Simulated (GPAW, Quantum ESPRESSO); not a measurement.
## S K ELNES/XANES of BeS (F-43m) from DFT

Aim: the S K edge of BeS (F-43m) by two routes, a Lanczos recursion (XSpectra) and a sum over empty bands (GPAW), to see which features are robust.

Main program and level: Quantum ESPRESSO 7.5; core-hole supercells, plane-wave PAW LDA (first program; GPAW 26.7.0 follows as the second).

The database entry behind the starting cell differs from later determinations by our own check (0.1 to 0.3 % short, probably kX units), so it need not match the best structure at ambient conditions.

## 1. Starting point

The structure is cubic, space group F-43m (No. 216). The conventional cell has a = 4.850 Å, b = 4.850 Å, c = 4.850 Å, α = 90.00°, β = 90.00°, γ = 90.00°. Nearest to S lie 4 Be at 2.10 Å. Nearest to Be lie 4 S at 2.10 Å. Farther neighbours and most contacts between anions are not listed.

## 2. The field without a hole (Quantum ESPRESSO)

A plain self-consistent run shows whether there is a gap, which decides the set-up of the core-hole run.

Input file scf.in:

```
&control
   calculation='scf', prefix='x', pseudo_dir='../pp', outdir='tmp', tprnfor=.true.
/
&system
   ibrav=0, nat=2, ntyp=2, nbnd=8
   ecutwfc=44, ecutrho=250
   occupations='smearing', smearing='mv', degauss=0.015
/
&electrons
   conv_thr=2.0e-08, electron_maxstep=120
   mixing_beta=0.5
/
ATOMIC_SPECIES
S3 1.0 S.lda-nl-kjpaw.UPF
Be 1.0 Be.lda-n-kjpaw.UPF
CELL_PARAMETERS angstrom
  0.00000000 2.42500000 2.42500000
  2.42500000 0.00000000 2.42500000
  2.42500000 2.42500000 0.00000000
ATOMIC_POSITIONS crystal
S3   0.75000000 0.75000000 0.75000000
Be   0.00000000 0.00000000 0.00000000
K_POINTS automatic
9 9 9 0 0 0
```

Input file S.lda-nl-kjpaw.ld1.in:

```
&input
   title='S', zed=16., rel=1, iswitch=3, dft='PZ',
   config='[Ne] 3s2 3p4 3d-1'
/
&inputp
   file_pseudopw='S.lda-nl-kjpaw.UPF', author='',
   lpaw=.true.,
   pseudotype=3,
   lloc=2,
   which_augfun='PSQ',
   rmatch_augfun_nc=.true.,
   nlcc=.true.,
   new_core_ps=.true.,
   rcore=1.5,
   tm=.true.,
   lgipaw_reconstruction=.true., use_paw_as_gipaw=.true.
/
5
3S  1  0  2.00  0.00  1.50  1.70  0.0
3S  1  0  0.00  6.00  1.50  1.70  0.0
3P  2  1  4.00  0.00  1.50  1.70  0.0
3P  2  1  0.00  3.00  1.50  1.70  0.0
3D  3  2  0.00  1.50  1.60  1.60  0.0
```

Input file Be.lda-n-kjpaw.ld1.in:

```
&input
   title='Be', zed=4., rel=1, iswitch=3, dft='PZ',
   config='[He] 2s2 2p0'
/
&inputp
   file_pseudopw='Be.lda-n-kjpaw.UPF', author='',
   lpaw=.true.,
   pseudotype=3,
   lloc=-1,
   rcloc=0.9,
   which_augfun='PSQ',
   rmatch_augfun_nc=.true.,
   nlcc=.true.,
   new_core_ps=.true.,
   rcore=1.2,
   tm=.true.,
   lgipaw_reconstruction=.true., use_paw_as_gipaw=.true.
/
4
2S  1  0  2.00  0.00  1.40  1.80  0.0
2S  2  0  0.00  6.50  1.40  1.80  0.0
2P  2  1  0.00  0.00  1.70  1.80  0.0
2P  2  1  0.00  6.30  1.70  1.80  0.0
```

Run with:

```bash
$ OMP_NUM_THREADS=1 mpirun --oversubscribe --bind-to none -np 4 pw.x -nk 4 -in scf.in > scf.out
```

What it wrote:

```text
     [... banner and references ...]
using ibrav=0 with symmetry is DISCOURAGED, use correct ibrav instead

     G-vector sticks info
     --------------------

     Using Slab Decomposition

     bravais-lattice index     =            0
     lattice parameter (alat)  =       6.4808  a.u.
     unit-cell volume          =     192.4695 (a.u.)^3
     number of atoms/cell      =            2
     number of atomic types    =            2
     number of electrons       =         8.00
     number of Kohn-Sham states=            8
     kinetic-energy cutoff     =      44.0000  Ry
     charge density cutoff     =     250.0000  Ry
     scf convergence threshold =      2.0E-08
     mixing beta               =       0.5000
     number of iterations used =            8  plain     mixing
     Exchange-correlation= SLA  PZ   NOGX NOGC
                           (   1   1   0   0   0   0   0)

     celldm(1)=   6.480755  celldm(2)=   0.000000  celldm(3)=   0.000000
     celldm(4)=   0.000000  celldm(5)=   0.000000  celldm(6)=   0.000000

     crystal axes: (cart. coord. in units of alat)
               a(1) = (   0.000000   0.707107   0.707107 )
               a(2) = (   0.707107   0.000000   0.707107 )
               a(3) = (   0.707107   0.707107   0.000000 )

     reciprocal axes: (cart. coord. in units 2 pi/alat)
               b(1) = ( -0.707107  0.707107  0.707107 )
               b(2) = (  0.707107 -0.707107  0.707107 )
               b(3) = (  0.707107  0.707107 -0.707107 )

     ../pp/S.lda-nl-kjpaw.UPF
     Pseudo is Projector augmented-wave + core cor, Zval =  6.0
     Shape of augmentation charge: PSQ
     Using radial grid of 1151 points,  4 beta functions with:
                l(1) =   0
                l(2) =   0
                l(3) =   1
                l(4) =   1
     Q(r) pseudized with 0 coefficients

     PseudoPot. #2 for Be:     Pseudo is Projector augmented-wave + core cor, Zval =  2.0

     atomic species   valence    mass     pseudopotential
     S3                6.00     1.00000     S ( 1.00)
     Be                2.00     1.00000     Be( 1.00)

     24 Sym. Ops. (no inversion) found

   Cartesian axes

     site n.     atom                  positions (alat units)
         1        S3     tau(   1) = (   1.0606602   1.0606602   1.0606602  )
         2        Be     tau(   2) = (   0.0000000   0.0000000   0.0000000  )

     number of k points=    35  Marzari-Vanderbilt smearing, width (Ry)=  0.0150
                       cart. coord. in units 2pi/alat
        k(    1) = (   0.0000000   0.0000000   0.0000000), wk =   0.0027435
        k(    2) = (   0.0785674   0.0785674  -0.0785674), wk =   0.0219479
        k(    3) = (   0.1571348   0.1571348  -0.1571348), wk =   0.0219479
        k(    4) = (   0.2357023   0.2357023  -0.2357023), wk =   0.0219479
        k(    5) = (   0.3142697   0.3142697  -0.3142697), wk =   0.0219479
[...]
k(   33) = (  -0.0785674  -0.5499719   0.7071068), wk =   0.0658436
        k(   34) = (  -0.0000000  -0.4714045   0.6285394), wk =   0.0658436
        k(   35) = (  -0.0785674  -0.3928371   0.7071068), wk =   0.0658436

     Dense  grid:    12891 G-vectors     FFT dimensions: (  36,  36,  36)

     Smooth grid:     7631 G-vectors     FFT dimensions: (  27,  27,  27)

     Initial potential from superposition of free atoms

     starting charge       7.9998, renormalised to       8.0000
     Starting wfcs are    8 randomized atomic wfcs
     Checking if some PAW data can be deallocated...

     per-process dynamical memory:    16.3 Mb

     Self-consistent Calculation

     iteration #  1     ecut=    44.00 Ry     beta= 0.50
     Davidson diagonalization with overlap
     ethr =  1.00E-02,  avg # of iterations =  4.7

     Threshold (ethr) on eigenvalues was too large:
     Diagonalizing with lowered threshold

     Davidson diagonalization with overlap
     ethr =  4.62E-04,  avg # of iterations =  2.7

     total energy              =     -70.42661126 Ry
     estimated scf accuracy    <       0.04429919 Ry

     iteration #  2     ecut=    44.00 Ry     beta= 0.50
     Davidson diagonalization with overlap
     ethr =  5.54E-04,  avg # of iterations =  1.7

     total energy              =     -70.42706741 Ry
     estimated scf accuracy    <       0.00660839 Ry

     iteration #  3     ecut=    44.00 Ry     beta= 0.50
     Davidson diagonalization with overlap
     ethr =  8.26E-05,  avg # of iterations =  4.5

     total energy              =     -70.42792039 Ry
     estimated scf accuracy    <       0.00016113 Ry

     iteration #  4     ecut=    44.00 Ry     beta= 0.50
     Davidson diagonalization with overlap
     ethr =  2.01E-06,  avg # of iterations =  9.0

     total energy              =     -70.42801557 Ry
     estimated scf accuracy    <       0.00003396 Ry

     iteration #  5     ecut=    44.00 Ry     beta= 0.50
     Davidson diagonalization with overlap
     ethr =  4.24E-07,  avg # of iterations =  2.1

     total energy              =     -70.42801830 Ry
     estimated scf accuracy    <       0.00000732 Ry

     iteration #  6     ecut=    44.00 Ry     beta= 0.50
     Davidson diagonalization with overlap
     ethr =  9.15E-08,  avg # of iterations =  1.7

     total energy              =     -70.42801922 Ry
     estimated scf accuracy    <       0.00000008 Ry

     iteration #  7     ecut=    44.00 Ry     beta= 0.50
     Davidson diagonalization with overlap
     ethr =  9.41E-10,  avg # of iterations =  5.1

     total energy              =     -70.42801955 Ry
     estimated scf accuracy    <       0.00000004 Ry

     iteration #  8     ecut=    44.00 Ry     beta= 0.50
     Davidson diagonalization with overlap
     ethr =  5.59E-10,  avg # of iterations =  1.1

     End of self-consistent calculation

          k = 0.0000 0.0000 0.0000 (   941 PWs)   bands (ev):

    -8.5144   5.1594   5.1594   5.1594  10.6907  10.6907  10.6907  10.8064

          k = 0.0786 0.0786-0.0786 (   938 PWs)   bands (ev):

    -8.3730   4.1546   4.9949   4.9949  10.5866  10.9816  10.9816  11.9268

          k = 0.1571 0.1571-0.1571 (   941 PWs)   bands (ev):

    -7.9743   2.2820   4.6428   4.6428  10.5581  11.5036  11.5036  13.7911

          k = 0.2357 0.2357-0.2357 (   938 PWs)   bands (ev):

    -7.4192   0.5485   4.3176   4.3176  10.5276  11.6790  11.6790  15.3161

          k = 0.3143 0.3143-0.3143 (   951 PWs)   bands (ev):

    -6.9586  -0.5386   4.1347   4.1347  10.5026  11.5983  11.5983  16.0073

          k = 0.1571 0.0000-0.0000 (   937 PWs)   bands (ev):

[...]
k =-0.2357-0.3928 0.3928 (   946 PWs)   bands (ev):

[...]
k =-0.1571-0.3143 0.3143 (   943 PWs)   bands (ev):

[...]
k =-0.0786-0.2357 0.2357 (   945 PWs)   bands (ev):

[...]
k =-0.0000-0.1571 0.1571 (   933 PWs)   bands (ev):

[...]
k =-0.1571-0.4714 0.4714 (   952 PWs)   bands (ev):

[...]
k = 0.3143 0.1571-0.0000 (   950 PWs)   bands (ev):

[...]
k = 0.3928 0.2357-0.0786 (   943 PWs)   bands (ev):

[...]
k = 0.4714 0.1571-0.0000 (   949 PWs)   bands (ev):

[...]
k =-0.0786-0.5500 0.7071 (   956 PWs)   bands (ev):

    -6.4025   0.3913   2.1270   2.2629   9.1620  10.8480  15.6101  16.9946

          k =-0.0000-0.4714 0.6285 (   948 PWs)   bands (ev):

    -6.3146   0.5844   1.2550   2.3939   9.9161  12.1364  14.9702  15.5726

          k =-0.0786-0.3928 0.7071 (   947 PWs)   bands (ev):

    -6.3372   0.6972   1.3353   2.0783  11.2568  12.5352  13.3917  14.9571

     the Fermi energy is     6.2828 ev

!    total energy              =     -70.42801955 Ry
     total all-electron energy =      -825.378964 Ry
     estimated scf accuracy    <          4.5E-09 Ry
     smearing contrib. (-TS)   =       0.00000000 Ry
     internal energy E=F+TS    =     -70.42801955 Ry

     The total energy is F=E-TS. E is the sum of the following terms:
     one-electron contribution =       3.36346665 Ry
     hartree contribution      =       2.58086899 Ry
     xc contribution           =      -6.73972113 Ry
     ewald contribution        =     -22.10989088 Ry
     one-center paw contrib.   =     -47.52274318 Ry

     convergence has been achieved in   8 iterations

     Forces acting on atoms (cartesian axes, Ry/au):

     atom    1 type  1   force =     0.00000000    0.00000000    0.00000000
     atom    2 type  2   force =     0.00000000   -0.00000000    0.00000000

     Total force =     0.000000     Total SCF correction =     0.000000

     XML data file, charge density, pseudopotentials, collected wavefunctions

=------------------------------------------------------------------------------=
   JOB DONE.
=------------------------------------------------------------------------------=
```

Elapsed: 2 s, on 4 MPI ranks of Arm Neoverse V2, shared host; peak memory 0.05 GiB; 7.6 s of CPU time.

Absorbing atoms carry a label of their own (element plus a letter or digit), as the spectrum program needs them as separate species.

The mesh shows a gap of 3.00 eV, so the hole is first treated in a charged cell, without the excited electron.

## 3. Spectrum without a core hole, S atom 1 (Quantum ESPRESSO)

Without a hole the spectrum is the empty density of states of the right symmetry on the absorber, weighted by matrix elements. It needs only the small cell and serves as the baseline.

The absorber has 4 Be at 2.10 Å (tetrahedral, site symmetry -43m).

Input file xspectra.in:

```
&input_xspectra
   calculation='xanes_dipole', edge='K'
   prefix='x', outdir='tmp', xiabs=1, xe0=6.6588
   xonly_plot=.false., x_save_file='xanes.sav'
   xniter=3000, xcheck_conv=20, xerror=0.005
   xcoordcrys=.false., xepsilon(1)=1, xepsilon(2)=0, xepsilon(3)=0
/
&plot
   xnepoint=413, xemin=-10, xemax=45, terminator=.true., cut_occ_states=.true.
   xgamma=0.4
/
&pseudos
   filecore='../S.wfc'
/
&cut_occ
   cut_desmooth=0.1, cut_stepl=0.05, cut_stepu=0.05, cut_ierror=1e-5
/
8 8 8 0 0 0
```

Run with:

```bash
$ OMP_NUM_THREADS=1 mpirun --oversubscribe --bind-to none -np 4 xspectra.x -nk 4 -in xspectra.in > xspectra.out
```

What it wrote:

```text
     [... banner and references ...]
Reading input_file

     calculation: xanes_dipole

     xepsilon  [cartesian coordinates]:   1.000000   0.000000   0.000000

     xonly_plot: FALSE
        => complete calculation: Lanczos + spectrum plot

     filecore (core-wavefunction file): ../S.wfc

     main plot parameters:
        cut_occ_states: TRUE
        gamma_mode:  constant
        -> using xgamma [eV]:  0.40
        xemin [eV]: -10.00
        xemax [eV]:  45.00
        xnepoint:  413
        xe0 [eV]:   6.658800 (energy zero read in input file)

[...]
Results of STEP 1 successfully written in x_save_file
     x_save_file name:
     ->  xanes.sav
     x_save_file version:  2

     ... End STEP 1 ...

     ... Begin STEP 2 ...

     The spectrum is calculated using the following parameters:
        xe0 [eV]:    6.6588
        the occupied states are elimintate from the spectrum
        xemin [eV]: -10.00
        xemax [eV]:  45.00
        xnepoint:  413
        constant broadening parameter [eV]:    0.400
        Core level energy [eV]:  -2472.
         (from electron binding energy of neutral atoms in X-ray data booklet)

     Cross-section successfully written in xanes.dat

     ... End STEP 2 ...

                                END JOB XSpectra
```

It took 12 s on 4 MPI ranks; peak memory 0.07 GiB.

The S K spectrum, S atom 1, no core hole (energy from the lowest empty level; intensity scaled to a mean of 1 over the first 20 eV; the points at xe0, where the cut of filled states can leave a spike, are interpolated):

```csv
E (eV),intensity
-2.0,0.03
-1.4,0.04
-0.8,0.05
-0.2,0.07
0.4,0.10
1.0,0.17
1.6,0.28
2.2,0.48
2.8,0.72
3.4,1.02
4.0,1.20
4.6,1.19
5.2,1.28
5.8,1.82
6.4,1.22
7.0,1.05
7.6,1.64
8.2,1.51
8.8,1.07
9.4,1.18
10.0,1.11
10.6,1.17
11.2,1.13
11.8,0.91
12.4,0.92
13.0,1.22
13.6,1.15
14.2,1.17
14.8,1.22
15.4,0.91
16.0,0.98
16.6,0.94
17.2,0.90
17.8,0.83
18.4,1.00
19.0,0.74
19.6,0.81
20.2,0.90
20.8,0.68
21.4,0.54
22.0,0.49
22.6,0.68
23.2,0.67
23.8,0.58
24.4,0.48
25.0,0.56
25.6,0.68
26.2,0.86
26.8,0.73
27.4,0.64
28.0,0.55
28.6,0.43
29.2,0.53
29.8,0.60
30.4,0.68
31.0,0.83
31.6,0.89
```

Main maxima below 24 eV (height): 4.4 eV (1.24), 6.0 eV (1.87), 7.7 eV (1.64), 9.5 eV (1.19), 13.2 eV (1.36) and 14.5 eV (1.36). A K edge sees empty p states on the absorber.

## 4. Another broadening

The final state's lifetime shortens with energy, so measured features broaden above the edge; the saved Lanczos coefficients are redrawn with a width that grows.

Input file xspectra_plot.in:

```
&input_xspectra
   calculation='xanes_dipole', edge='K'
   prefix='x', outdir='tmp', xiabs=1, xe0=6.6588
   xonly_plot=.true., x_save_file='xanes.sav'
   xniter=3000, xcheck_conv=20, xerror=0.005
   xcoordcrys=.false., xepsilon(1)=1, xepsilon(2)=0, xepsilon(3)=0
/
&plot
   xnepoint=413, xemin=-10, xemax=45, terminator=.true., cut_occ_states=.true.
   gamma_mode='variable', gamma_energy(1)=4, gamma_energy(2)=25, gamma_value(1)=0.3, gamma_value(2)=2.5
/
&pseudos
   filecore='../S.wfc'
/
&cut_occ
   cut_desmooth=0.1, cut_stepl=0.05, cut_stepu=0.05, cut_ierror=1e-5
/
8 8 8 0 0 0
```

Run with:

```bash
$ OMP_NUM_THREADS=1 xspectra.x -in xspectra_plot.in > xspectra_plot.out
```

What it wrote:

```text
     [... banner and references ...]
Reading input_file
     -------------------------------------------------------------------------

     calculation: xanes_dipole

     xonly_plot: TRUE
        => only the spectrum plot

     main plot parameters:
        cut_occ_states: TRUE
        gamma_mode:  variable
        -> first, constant up to point ( 4.00, 0.30) [eV]
        -> then, linear up to point (25.00, 2.50) [eV]
        -> finally, constant up to xemax
        xemin [eV]: -10.00
        xemax [eV]:  45.00
        xnepoint:  413
[...]
xemin [eV]: -10.00
        xemax [eV]:  45.00
        xnepoint:  413
        energy-dependent broadening parameter:
         -> first, constant up to point ( 4.00, 0.30) [eV]
         -> then, linear up to point (25.00, 2.50) [eV]
         -> finally, constant up to xemax
        Core level energy [eV]:  -2472.
         (from electron binding energy of neutral atoms in X-ray data booklet)

     Cross-section successfully written in xanes.dat

     -------------------------------------------------------------------------
                                END JOB XSpectra
     -------------------------------------------------------------------------
[key lines of the parts left out:]
Fermi level [eV]:   5.1594
```

The job ended after 4 s (1 MPI rank; peak memory 0.06 GiB).

With a Lorentzian half width 0.3 eV up to 4 eV, rising linearly to 2.5 eV at 25 eV (counted from xe0, 1.5 eV below the zero used here), the maxima are 4.4 eV (1.26), 5.9 eV (1.62), 7.7 eV (1.43) and 13.5 eV (1.10).

## 5. Supercell without a hole, the energy reference (Quantum ESPRESSO)

The photon energy needs a difference of total energies, so the cell and mesh of the coming hole run are first run without a hole.

Input file scf.in:

```
&control
   calculation='scf', prefix='x', pseudo_dir='../pp', outdir='tmp', tprnfor=.true.
/
&system
   ibrav=0, nat=12, ntyp=2, nbnd=28
   ecutwfc=44, ecutrho=250
   occupations='fixed'
/
&electrons
   conv_thr=1.2e-07, electron_maxstep=120
   mixing_beta=0.5
/
ATOMIC_SPECIES
S 1.0 S.lda-nl-kjpaw.UPF
Be 1.0 Be.lda-n-kjpaw.UPF
CELL_PARAMETERS angstrom
  2.42500000 4.85000000 2.42500000
  2.42500000 -4.85000000 2.42500000
  2.42500000 -2.42500000 -4.85000000
ATOMIC_POSITIONS crystal
S    0.12500000 0.37500000 0.00000000
S    0.79166667 0.37500000 0.33333333
S    0.62500000 0.87500000 0.00000000
S    0.45833333 0.37500000 0.66666667
S    0.29166667 0.87500000 0.33333333
S    0.95833333 0.87500000 0.66666667
Be   0.00000000 0.00000000 0.00000000
Be   0.66666667 0.00000000 0.33333333
Be   0.50000000 0.50000000 0.00000000
Be   0.33333333 0.00000000 0.66666667
Be   0.16666667 0.50000000 0.33333333
Be   0.83333333 0.50000000 0.66666667
K_POINTS automatic
4 3 4 0 0 0
```

Run with:

```bash
$ OMP_NUM_THREADS=1 mpirun --oversubscribe --bind-to none -np 4 pw.x -nk 4 -in scf.in > scf.out
```

What it wrote:

```text
     [... banner and references ...]
[banner, memory and clock lines left out]
Found identity + ( -0.3333  0.0000  0.3333) symmetry
     This is a supercell, fractional translations are disabled
     using ibrav=0 with symmetry is DISCOURAGED, use correct ibrav instead

     G-vector sticks info

     bravais-lattice index     =            0
     lattice parameter (alat)  =      11.2250  a.u.
     unit-cell volume          =    1154.8168 (a.u.)^3
     number of atoms/cell      =           12
[...]
atom    2 type  1   force =    -0.00002135    0.00002585   -0.00001673
     atom    3 type  1   force =    -0.00001900    0.00003416   -0.00001900
[...]
atom   11 type  2   force =     0.00001991   -0.00002783    0.00001986
     atom   12 type  2   force =     0.00001986   -0.00002783    0.00001991

     Total force =     0.000136     Total SCF correction =     0.000032
     SCF correction compared to forces is large: reduce conv_thr to get better values

     XML data file, charge density, pseudopotentials, collected wavefunctions
[key lines of the parts left out:]
!    total energy              =    -422.56805575 Ry
convergence has been achieved in  13 iterations
```

The job ended after 25 s (4 MPI ranks; peak memory 0.12 GiB).

Reference energy: -67379.117 eV with the cores included.

(Part 1 of 4 ends here.)

[Banner, clock and machine lines of the logs are left out without a mark of their own.]

[Logs are printed without paths, hosts, clocks, repeated set-up lines and the standing remarks that a program may print on its own settings, such as how far it seeks lower states.]

[Hosts, paths, dates, database ids (printed as entryN), source tags and the programs' standing remarks are cut or masked in the printed files.]

[Lists of maxima count a maximum above −3 eV only where it reaches 4 % of the highest in the window and stands out from its surroundings by 2 % of it (1.5 % where it reaches 55 %); shoulders and weaker maxima are passed over, and of the rest the first, up to two pre-edge ones and the few strongest are named.]
